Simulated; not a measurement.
**Electron–phonon scattering in CaSn (Cmcm)**

Question: is the lattice of CaSn (Cmcm) stable, and if so, what are its coupling constant and resistivity?

Program: an electronic-structure code. Level of theory: DFT PBEsol, scalar-relativistic, plane waves, PAW. Results are calculated unless marked as measured.

This is a report of a sequence of runs, with most program output left out.

## Step 1: Starting point

The structure is orthorhombic, space group Cmcm (No. 63). Conventional cell: a = 4.828 Å, b = 11.507 Å, c = 4.383 Å, α = 90.00°, β = 90.00°, γ = 90.00°. Ca has 7 Sn at 3.25 to 3.48 Å nearest. Nearest to Sn lie 2 Sn at 2.93 Å and 7 Ca at 3.25 to 3.48 Å. Farther neighbours are not listed.

Structure file:

```cif
data_structure
_symmetry_space_group_name_H-M 'P 1'
_symmetry_Int_Tables_number 1
_cell_length_a 6.2395
_cell_length_b 6.2395
_cell_length_c 4.3832
_cell_angle_alpha 90.000
_cell_angle_beta 90.000
_cell_angle_gamma 134.482
_cell_volume 121.75
loop_
_atom_site_label
_atom_site_type_symbol
_atom_site_fract_x
_atom_site_fract_y
_atom_site_fract_z
_atom_site_occupancy
Ca1 Ca 0.13331 0.86669 0.25000 1
Ca2 Ca 0.86669 0.13331 0.75000 1
Sn3 Sn 0.41565 0.58435 0.25000 1
Sn4 Sn 0.58435 0.41565 0.75000 1
```

## Step 2: A first look on a coarse mesh

A single point on a coarse mesh shows the starting pressure, whether the crystal is a metal and what a step costs.

input.yaml reads:

```yaml
crystal:
  lattice:
    - [2.4137587036, -5.7536516561, 0.0]
    - [2.4137587036, 5.7536516561, 0.0]
    - [0.0, 0.0, 4.38320957]
  atoms:
    - { symbol: Ca, position: [0.1333139, 0.8666861, 0.25] }
    - { symbol: Ca, position: [0.8666861, 0.1333139, 0.75] }
    - { symbol: Sn, position: [0.4156536, 0.5843464, 0.25] }
    - { symbol: Sn, position: [0.5843464, 0.4156536, 0.75] }
kpoints:
  mp_grid: { grid: [4, 4, 4] }
hamiltonian:
  xc: pbesol
scf:
  occupations: { method: gaussian, width: 0.1 }
output:
  forces: true
  stress: true
  eigenvalues: true
```

The run is started by

```
$ dft run input.yaml --threads 8 --pin off --max-ram 16384MiB --backend cpu --events-out ev --progress --plain --runs-dir out
```

The job ended after 0.9 s (8 threads of Arm Neoverse V1, shared host; peak memory 0.52 GiB; 5.5 s of CPU time).

Numbers from this step:

```
pressure          : -1.299 GPa
volume per atom   : 30.44 Å³
metallic on mesh  : yes
gap on the k-mesh : 0 eV
```

The start is at -1.3 GPa on this mesh and has no gap.

## Step 3: Relaxation

The structure is brought to rest under this functional.

Edit input.yaml of step 2 so:

```diff
@@ -11,3 +11,3 @@
 kpoints:
-  mp_grid: { grid: [4, 4, 4] }
+  mp_grid: { grid: [8, 8, 8] }
 hamiltonian:
@@ -20 +20,6 @@
   eigenvalues: true
+relax:
+  adjacent_minimum: "off"
+  f_tol: 0.005
+  max_steps: 80
+  cell: { stress_tol: 0.05 }
```

Run time: 16 s. Hardware: 8 threads; peak memory 0.72 GiB.

The steps of the relaxation:

```
step  energy less that of the first step (eV)  largest force component (eV/Å)  pressure (GPa)  volume (Å³)
   1                                   0.0000                          0.0405           -1.36       121.75
   2                                  -0.0211                          0.0382            0.12       116.96
   3                                  -0.0217                          0.0059            0.00       117.38
   4                                  -0.0217                          0.0049           -0.01       117.37
  5*                                  -0.0214                          0.0047           -0.01       117.37
```

Relaxation steps marked * repeat the geometry before them on a plane-wave basis chosen anew for their cell, so energy and pressure can jump there.

The run keeps the 8 symmetry operations that it works with, so distortions that break them were not tested.

```
conventional cell, symmetrised  before   after  change
                         a (Å)   4.828   4.740  -1.8 %
                         b (Å)  11.507  11.442  -0.6 %
                         c (Å)   4.383   4.328  -1.3 %
              volume (Å³/atom)   30.44   29.34  -3.6 %
```

The relaxed structure:

```xyz
4
Lattice="2.3702 -5.7212 0.0000 2.3702 5.7212 0.0000 0.0000 0.0000 4.3277" Properties=species:S:1:pos:R:3 pbc="T T T"
Ca    2.3702    4.1861    1.0819
Ca    2.3702   -4.1861    3.2458
Sn    2.3702    0.9746    1.0819
Sn    2.3702   -0.9746    3.2458
```

This step gave:

| Property | Result |
| --- | --- |
| pressure | -0.009485 GPa |
| volume per atom | 29.34 Å³ |

The largest force is now 0.0047 eV/Å and the largest stress component 0.013 GPa.

## Step 4: Relaxing tightly for phonons

Phonons are second derivatives about the minimum, so the remaining forces must be small: the thresholds are tightened.

input.yaml reads:

```yaml
crystal:
  lattice:
    - [2.3702431065, -5.7211693144, 0.0]
    - [2.3702431065, 5.7211693144, 0.0]
    - [0.0, 0.0, 4.327733101]
  atoms:
    - { symbol: Ca, position: [0.1341539986, 0.8658460014, 0.25] }
    - { symbol: Ca, position: [0.8658460014, 0.1341539986, 0.75] }
    - { symbol: Sn, position: [0.4148272765, 0.5851727235, 0.25] }
    - { symbol: Sn, position: [0.5851727235, 0.4148272765, 0.75] }
kpoints:
  mp_grid: { grid: [6, 6, 6] }
hamiltonian:
  xc: pbesol
scf:
  occupations: { method: methfessel_paxton, width: 0.2 }
output:
  forces: true
  stress: true
  eigenvalues: true
relax:
  adjacent_minimum: "off"
  f_tol: 0.001
  max_steps: 60
  cell: { stress_tol: 0.01 }
```

It took 8 s on 8 threads; peak memory 0.61 GiB; 58 s of CPU time.

Step by step:

```
step  energy less that of the first step (eV)  largest force component (eV/Å)  pressure (GPa)  volume (Å³)
   1                                   0.0000                          0.0105            0.01       117.37
   2                                  -0.0003                          0.0062            0.00       117.39
   3                                  -0.0003                          0.0034           -0.01       117.39
   4                                  -0.0003                          0.0001            0.00       117.38
   5                                  -0.0003                          0.0001            0.00       117.38
```

The log counts 1 steps on a newly chosen plane-wave basis, not all of them marked here; energy and pressure can jump at such steps.

```
conventional cell, symmetrised  before   after  change
                         a (Å)   4.740   4.727  -0.3 %
                         b (Å)  11.442  11.443  +0.0 %
                         c (Å)   4.328   4.340  +0.3 %
              volume (Å³/atom)   29.34   29.35  +0.0 %
```

Final coordinates:

```xyz
4
Lattice="2.3637 -5.7214 0.0000 2.3637 5.7214 0.0000 0.0000 0.0000 4.3398" Properties=species:S:1:pos:R:3 pbc="T T T"
Ca    2.3637    4.1829    1.0850
Ca    2.3637   -4.1829    3.2549
Sn    2.3637    0.9717    1.0850
Sn    2.3637   -0.9717    3.2549
```

Numbers from this step:

* pressure: -0.001574 GPa
* volume per atom: 29.35 Å³

The largest force is now 1.3e-4 eV/Å and the largest stress component 0.0028 GPa, small enough for phonons.

## Step 5: Phonons: q 2×2×2, k 4×4×4

Couplings are defined for a stable lattice alone, so phonons come first.

input.yaml reads:

```yaml
crystal:
  lattice:
    - [2.3637293832, -5.7214213418, 0.0]
    - [2.3637293832, 5.7214213418, 0.0]
    - [0.0, 0.0, 4.3398163943]
  atoms:
    - { symbol: Ca, position: [0.1344524373, 0.8655475627, 0.25] }
    - { symbol: Ca, position: [0.8655475627, 0.1344524373, 0.75] }
    - { symbol: Sn, position: [0.4150826163, 0.5849173837, 0.25] }
    - { symbol: Sn, position: [0.5849173837, 0.4150826163, 0.75] }
kpoints:
  mp_grid: { grid: [4, 4, 4] }
hamiltonian:
  xc: pbesol
scf:
  occupations: { method: methfessel_paxton, width: 0.2 }
output:
  eigenvalues: true
phonons:
  method: dfpt
  qmesh: [2, 2, 2]
  temperatures: { t_max: 1000, t_step: 50 }
  qpath:
    path:
      - [[0.0, 0.0, 0.0], [-0.5, 0.5, 0.0], [-0.29267049, 0.70732951, 0.0]]
      - [[0.29267049, 0.29267049, 0.0], [0.0, 0.0, 0.0], [0.0, 0.0, 0.5], [0.29267049, 0.29267049, 0.5]]
      - [[-0.29267049, 0.70732951, 0.5], [-0.5, 0.5, 0.5], [-0.5, 0.5, 0.0]]
      - [[0.0, 0.0, 0.0], [0.0, 0.5, 0.0], [0.0, 0.5, 0.5], [0.0, 0.0, 0.5], [-0.5, 0.5, 0.5]]
    npoints: 10
```

Run time: 67 s. Hardware: 8 threads; peak memory 0.88 GiB.

This step gave:

```yaml
zero_point_energy: 0.09025 eV/cell
share_of_imaginary_modes_in_the_plain_interpolation_between_solved_wavevectors: 0
highest_frequency_solved_or_plainly_interpolated: 179.3 cm⁻¹
debye_temperature_second_moment: 240 K
```

Solved on the 2×2×2 mesh alone; all other wavevectors are interpolated. Phonon branches along the path, in cm⁻¹:

```
     point  branch 1  branch 2  branch 3  branch 4  branch 9  branch 10  branch 11  branch 12
         Γ         0         0         0        49       162        164        173        173
   halfway        21        26        49        53       158        166        172        174
         Y        29        38        48        76       157        163        172        179
   halfway        53        53        59        74       158        163        168        175
        C0        58        74        81        82       155        159        162        168
jump to Σ0        58        74        81        82       155        159        162        168
   halfway        35        57        66        74       162        163        164        170
         Γ         0         0         0        49       162        164        173        173
   halfway        38        54        64        68       159        161        170        173
         Z        73        73        82        82       155        155        170        170
   halfway        71        71        74        74       157        157        176        176
        A0        62        62        71        71       167        167        177        177
jump to E0        62        62        71        71       167        167        177        177
   halfway        59        59        76        76       169        169        174        174
         T        59        59        78        78       158        158        177        177
   halfway        54        61        64        68       155        170        173        177
         Y        29        38        48        76       157        163        172        179
 jump to Γ         0         0         0        49       162        164        173        173
   halfway        35        51        61        69       160        165        166        170
         S        51        76        84        88       149        150        164        170
   halfway        60        69        77        79       159        164        170        176
         R        63        63        71        71       167        167        177        177
   halfway        69        69        76        76       161        161        175        175
         Z        73        73        82        82       155        155        170        170
   halfway        64        64        80        80       157        157        175        175
         T        59        59        78        78       158        158        177        177
```

Lowest modes at the softest wavevector of the mesh. The modes at q = (0.500, 0.500, 0.000) (shares of kinetic energy by element, %):

```
mode  frequency (cm⁻¹)  Ca %  Sn %
   1              29.2    18    82
   2              37.8    20    80
   3              48.5    11    89
   4              76.4     1    99
   5             118.5    55    45
   6             138.5    19    81
```

Displacements in mode 1 (29.2 cm⁻¹), the largest set to 1, in the home cell:
```
Ca1  0.82  0.00  0.00
Ca2  0.82  0.00  0.00
Sn3 -1.00  0.00  0.00
Sn4 -1.00  0.00  0.00
```

Displacements in mode 6 (138.5 cm⁻¹), the largest set to 1, in the home cell:
```
Ca1  0.00  0.84  0.00
Ca2  0.00 -0.84  0.00
Sn3  0.00  1.00  0.00
Sn4  0.00 -1.00  0.00
```

Among the solved wavevectors the lowest mode, translations apart, is 29.2 cm⁻¹, so these are real on this k mesh.

## Step 6: Resistivity: q 2×2×2, k 4×4×4, scattering 8×8×8

The cheapest meshes give a first estimate and the cost of a run.

Edit input.yaml of step 5 so:

```diff
@@ -29 +29,6 @@
     npoints: 10
+  electrical_resistivity:
+    mesh: [8, 8, 8]
+    temperatures: [20.0, 50.0, 80.0, 100.0, 150.0, 200.0, 273.0, 300.0, 400.0, 500.0, 600.0, 800.0]
+  superconductivity: { mesh: [8, 8, 8], eliashberg_equations: false }
+  electron_occupations: "off"
```

Wall time 1.8 min (8 threads); peak memory 1.4 GiB; 13 min of CPU time.

This step gave:

```
resistivity at 300 K                 : 45.37 μΩ cm, mean of the axes
coupling constant λ                  : 0.3573
density of states at the Fermi level : 1.079 states/eV a spin and cell
log mean phonon energy ħω_log        : 11 meV
transport coupling constant λ_tr     : 0.3521, 0.352, 0.3458 (xx, yy, zz)
Drude plasma energy                  : 3.18, 2.491, 3.571 eV (xx, yy, zz)
resistivity times mean free path     : 27.13, 36.66, 19.85 × 10⁻¹⁶ Ω m² (xx, yy, zz)
second-moment phonon energy ħω₂      : 13.72 meV
```

The Eliashberg function α²F has structure finer than the step of the table below, so its rows give means over 1 meV, whole bins alone (the curve runs from 0.087 to 22.1 meV). Peaks (meV: height): α²F 7.9: 0.232, 8.9: 0.229, 15.2: 0.160, 17.8: 0.248, 19.4: 0.193, 20.4: 0.389, 21.6: 0.371; α²F tr 7.9: 0.226, 9.1: 0.210, 15.2: 0.173, 17.8: 0.287, 19.4: 0.196, 20.4: 0.335, 21.6: 0.373.

The Eliashberg function α²F by phonon energy; means over each step:

```
phonon energy (meV)      α²F   α²F tr
                  1   5.8e-5   2.8e-5
                  2   8.9e-4   4.1e-4
                  3  0.00428  0.00251
                  4   0.0127  0.00918
                  5   0.0269   0.0235
                  6   0.0612   0.0578
                  7    0.167    0.152
                  8    0.190    0.185
                  9    0.183    0.178
                 10    0.115    0.122
                 11  0.00291  0.00318
                 12        0        0
                 13  0.00429  0.00443
                 14   0.0629   0.0620
                 15    0.127    0.135
                 16   0.0880    0.110
                 17    0.116    0.130
                 18    0.192    0.220
                 19    0.147    0.147
                 20    0.207    0.196
                 21    0.310    0.291
```

Resistivity, by row:

```
T (K)  ρ_xx (μΩ cm)    ρ_yy    ρ_zz  ρ by Ziman's lowest order, mean  ρ by relaxation times, mean  within 2 % of the coarser mesh
   20        0.2671  0.4607  0.2044                           0.4516                       0.3362                              no
   50         3.498    5.59   2.469                            4.316                         3.87                              no
   80          8.13   13.12   5.987                            9.591                            9                              no
  100          11.3   18.33   8.463                             13.2                        12.56                              no
  150         18.96   30.97    14.5                            22.04                         21.2                              no
  200          26.2   42.97   20.25                            30.56                         29.4                              no
  273         36.09   59.58   28.22                            42.61                         40.7                              no
  300         39.56   65.49   31.06                            46.97                         44.7                              no
  400         51.67    86.7   41.16                            62.87                         58.9                              no
  500          62.9   107.2   50.79                            78.51                        72.38                              no
  600         73.52   127.2   60.14                            94.01                        85.41                              no
  800         93.72     167   78.39                            124.9                        110.8                              no
```

Some states were left unconverged by the eigensolver. By its own test the run is not converged in the mesh. λ = 0.357 and 45.4 μΩ cm at 300 K. The run's own test puts 107 % between its two finest meshes on the component of the resistivity at 300 K that moves most, so it is not converged. By the run's own test λ moves by 1053 % between its two finest scattering meshes.

## Step 7: Resistivity: q 2×2×2, k 6×6×6, scattering 8×8×8

The next rung changes the k mesh of the density and its response; the phonon self-energy between the q points, now taken in.

Edit input.yaml of step 6 so:

```diff
@@ -11,3 +11,3 @@
 kpoints:
-  mp_grid: { grid: [4, 4, 4] }
+  mp_grid: { grid: [6, 6, 6] }
 hamiltonian:
@@ -32,3 +32,2 @@
     temperatures: [20.0, 50.0, 80.0, 100.0, 150.0, 200.0, 273.0, 300.0, 400.0, 500.0, 600.0, 800.0]
-  superconductivity: { mesh: [8, 8, 8], eliashberg_equations: false }
-  electron_occupations: "off"
+  superconductivity: { mesh: [8, 8, 8] }
```

The job ended after 8.5 min (8 threads; peak memory 4.2 GiB).

Numbers from this step:

- zero point energy: 0.09140 eV/cell
- highest frequency, solved or plainly interpolated: 183.8 cm⁻¹
- Debye temperature (second moment): 243 K
- resistivity at 300 K: 44.91 μΩ cm, mean of the axes
- coupling constant λ: 0.3582
- density of states at the Fermi level: 1.077 states/eV a spin and cell
- log mean phonon energy ħω_log: 11.14 meV
- transport coupling constant λ_tr: 0.3494, 0.3481, 0.3461 (xx, yy, zz)
- Drude plasma energy: 3.18, 2.491, 3.561 eV (xx, yy, zz)
- resistivity times mean free path: 27.18, 36.63, 19.95 × 10⁻¹⁶ Ω m² (xx, yy, zz)
- second-moment phonon energy ħω₂: 13.89 meV

By its own test the run is not converged in the mesh. λ = 0.358 and 44.9 μΩ cm at 300 K, against 0.357 and 45.4 in the run with q 2×2×2, k 4×4×4, scattering 8×8×8 (+0.3 % and -1.0 %). The run's own test puts 108 % between its two finest meshes on the component of the resistivity at 300 K that moves most, more than that change; on the next coarser mesh the mean ρ changes by -1.5 % between the two runs, against -1.0 % on the finest. By the run's own test λ moves by 840 % between its two finest scattering meshes.

## Step 8: Electron–phonon run: q 2×2×2, k 6×6×6, scattering 12×12×12

The next rung changes the scattering mesh, which samples the Fermi surface.

Edit input.yaml of step 7 so:

```diff
@@ -30,4 +30,4 @@
   electrical_resistivity:
-    mesh: [8, 8, 8]
+    mesh: [12, 12, 12]
     temperatures: [20.0, 50.0, 80.0, 100.0, 150.0, 200.0, 273.0, 300.0, 400.0, 500.0, 600.0, 800.0]
-  superconductivity: { mesh: [8, 8, 8] }
+  superconductivity: { mesh: [12, 12, 12] }
```

The job ended after 9.3 min (8 threads; peak memory 4.2 GiB; 70 min of CPU time).

This step gave:

```yaml
resistivity_at_300_k: 45.14 μΩ cm, mean of the axes
coupling_constant_lambda: 0.373
density_of_states_at_the_fermi_level: 1.119 states/eV a spin and cell
log_mean_phonon_energy_omega_log: 11.1 meV
transport_coupling_constant_lambda_tr: 0.3653, 0.3652, 0.3593 (xx, yy, zz)
drude_plasma_energy: 3.137, 2.522, 3.513 eV (xx, yy, zz)
resistivity_times_mean_free_path: 27.48, 36.71, 18.64 × 10⁻¹⁶ Ω m² (xx, yy, zz)
second_moment_phonon_energy_omega: 13.91 meV
```

By its own test the run is not converged in the mesh. λ = 0.373 and 45.1 μΩ cm at 300 K, against 0.358 and 44.9 in the run with q 2×2×2, k 6×6×6, scattering 8×8×8 (+4.1 % and +0.5 %). By the run's own test λ moves by 13 % between its two finest scattering meshes.

(Part 1 of 2 ends here.)

[Logs are printed without paths, hosts, clocks, repeated set-up lines and the standing remarks that a program may print on its own settings, such as how far it seeks lower states.]

[Hosts, paths, dates, database ids (printed as entryN), source tags and the programs' standing remarks are cut or masked in the printed files.]
